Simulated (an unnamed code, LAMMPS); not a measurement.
# A vacancy of O at several sites of glassy CaAl2Si6O16 (125 atoms): runs compared

At which site of glassy CaAl2Si6O16 (125 atoms) does a vacancy of O cost least, and what about the site decides it?

Computed with the unnamed code: Kohn-Sham DFT, PBEsol, PAW (set soft_2), plane waves.

## (1) The cell as built

The cell holds 125 atoms: 10 Al, 5 Ca, 80 O and 30 Si. Cell: a = 11.726 Å, b = 11.726 Å, c = 11.726 Å, α = 90.0°, β = 90.0°, γ = 90.0°. 125 atoms (10 Al, 5 Ca, 80 O, 30 Si) placed at random at 2.61 g/cm³, melted at 4500 K for 20 ps at fixed volume with the Morse and Coulomb pair potential with partial charges (Pedone, Malavasi, Menziani, Cormack and Segre, J. Phys. Chem. B 110, 11780 (2006)). Quenched from 4500 K to 300 K at 10 K/ps and fixed volume, held 20 ps at zero pressure.

What the set-up can't give: The quench rate of 10 K/ps is many orders above laboratory rates, so the cell is likely richer in defects and strain than a real sample. The network of bonds at the start is that of the classical potential that made the cell, and needn't be the one that DFT or experiment would give. Sampling is at Γ alone, for a cell whose shortest periodic width is 12 Å.

## (2) The reference run

The reference is a single point at the end of the relaxation.

Every defect cell starts from the geometry of this run and is relaxed in the fixed cell.

Its input, with most atom lines left out:

```yaml
crystal:
  lattice:
    - [11.72554, 0.0, 0.0]
    - [0.0, 11.72554, 0.0]
    - [0.0, 0.0, 11.72554]
  atoms:
    - { symbol: Al, position: [0.75498, 0.1241, 0.12687] }
    - { symbol: Al, position: [0.00128, 0.91715, 0.94645] }
    - { symbol: Al, position: [0.97252, 0.31986, 0.75796] }
    - { symbol: Al, position: [0.63131, 0.0868, 0.70973] }
    - { symbol: Al, position: [0.48768, 0.75733, 0.5488] }
    - { symbol: Al, position: [0.36765, 0.2477, 0.51508] }
    - { symbol: Al, position: [0.46524, 0.75579, 0.19093] }
    [... atom lines 8 to 125 left out ...]
kpoints:
  mp_grid: { grid: [1, 1, 1] }
hamiltonian:
  xc: pbesol
scf:
  occupations: { method: fixed }
output:
  forces: true
  stress: true
  populations: true
  dos:
    method: { smearing: { sigma: 0.15 } }
    de: 0.1
    projected: { site_lists: { Al: [Al], Ca: [Ca], O: [O], Si: [Si] } }
  eigenvalues: true
  write_density: true
  write_potential: true
  volumetric_format: npy
```

```
free energy per atom   : -623.0177 eV/atom
r.m.s. force component : 0.00855 eV/Å
pressure               : -0.6465 GPa
```

Filled and empty levels are parted by 3.45 eV (at Γ alone); a semilocal functional tends to put such gaps too low. In a disordered cell it changes from sample to sample, and tail or defect levels can set it.

## (3) The runs

Each row is one run, on 4 threads of Arm Neoverse V1, shared host. The free energy is the program's total, comparable only between runs with the same functional, potentials and atoms.

```tsv
run	atoms	outcome	ionic steps, all passes	free energy (eV)	time	host memory (GiB)
Single point at the start	125	converged	-	-77868.284	20 s	2.1
Relaxation	125	converged	14	-77877.217	3.8 min	2.0
Single point at the relaxed geometry	125	converged	-	-77877.217	40 s	2.3
Vacancy of O, site O23	124	converged	11	-77314.940	9.7 min	3.8
Vacancy of O, site O62	124	converged	10	-77312.964	8.5 min	3.8
Vacancy of O, site O16	124	converged	11	-77313.699	11 min	3.9
Vacancy of O, site O86	124	converged	15	-77313.654	14 min	3.8
Vacancy of O, site O32	124	converged	9	-77313.444	8.8 min	3.8
```

In some runs the program notes that starting moments were not kept.

The surroundings of site O23, the cheapest one, after relaxation: 13 atoms, nearest first, with positions taken from that point. Atoms keep their numbers of the cell before the removal, where the removed atom was number 23.

```tsv
atom	x	y	z	distance (Å)	bonds
Si117	0.50	-0.58	-1.05	1.30	4
Si104	-0.31	-0.88	1.09	1.43	4
O48	0.71	0.98	-1.59	2.00	2
O78	-1.80	-0.24	1.07	2.11	2
O38	2.00	-1.15	-0.68	2.41	2
O91	0.60	-0.31	2.36	2.45	3
O72	-0.21	-1.58	-2.16	2.68	3
O30	-0.18	-2.49	1.37	2.85	3
Si100	1.59	2.33	-1.40	3.15	4
O84	0.76	3.47	-0.62	3.61	2
Si98	-2.99	0.29	2.05	3.64	4
O40	-2.62	2.55	-0.22	3.66	2
O82	3.02	1.95	-0.72	3.66	2
```

The column of bonds counts only the pairs O-Si within 2.16 Å, O-Al within 2.33 Å, O-Ca within 2.83 Å, Si-Si within 2.51 Å; other neighbours, such as metal atoms beside each other in a compound, aren't counted, and periodic images can show an atom twice.

## (4) The sites compared

All these cells hold the same atoms, so their energies can be compared with no chemical potential.

```tsv
site	neighbours	mean distance (Å)	atoms within 6 Å	energy over the best site (eV)	before relaxation (eV)	gain on relaxing (eV)
O23	Si2	1.60	76	0.00	0.00	1.82
O16	AlSi	1.66	67	1.24	0.34	0.92
O86	Si2	1.62	68	1.29	0.49	1.02
O32	CaSi2	1.96	69	1.50	0.59	0.91
O62	Ca2Al	2.05	70	1.98	0.35	0.19
```

Neighbours are those of the relaxed host within 2.16 Å (O-Si), 2.33 Å (O-Al), 2.88 Å (O-Ca); other pairs aren't counted.

## (5) Outcome

The cheapest site is O23 (2 neighbours, Si2); the dearest, O62 (3 neighbours, Ca2Al), costs 2.0 eV more. By coordination the energies over the best site are 0.00 to 1.29 eV with 2 neighbours and 1.50 to 1.98 eV with 3 neighbours. Relaxation gains 0.19 to 1.8 eV and leaves the best site the same; before relaxing the sites lay within 0.59 eV, so most of the preference arises as the atoms move.

**Limits.** Defects are neutral and interact with their images. The reference ran with fixed occupations, but 5 of the 5 defect cells with fermi-dirac smearing of 0.025 eV, spin polarised. In a disordered cell the relaxation can also rearrange atoms far from the site. In the spin-polarised runs the search for a state of lower energy was switched off. Only 5 of the 80 O sites were tried; unless symmetry makes the others alike to these, a cheaper one may exist.

The DFT runs together took 56 min of wall time.

[Logs are printed without paths, hosts, clocks, repeated set-up lines and the standing remarks that a program may print on its own settings, such as how far it seeks lower states.]

[Hosts, paths, dates, database ids (printed as entryN), source tags and the programs' standing remarks are cut or masked in the printed files.]
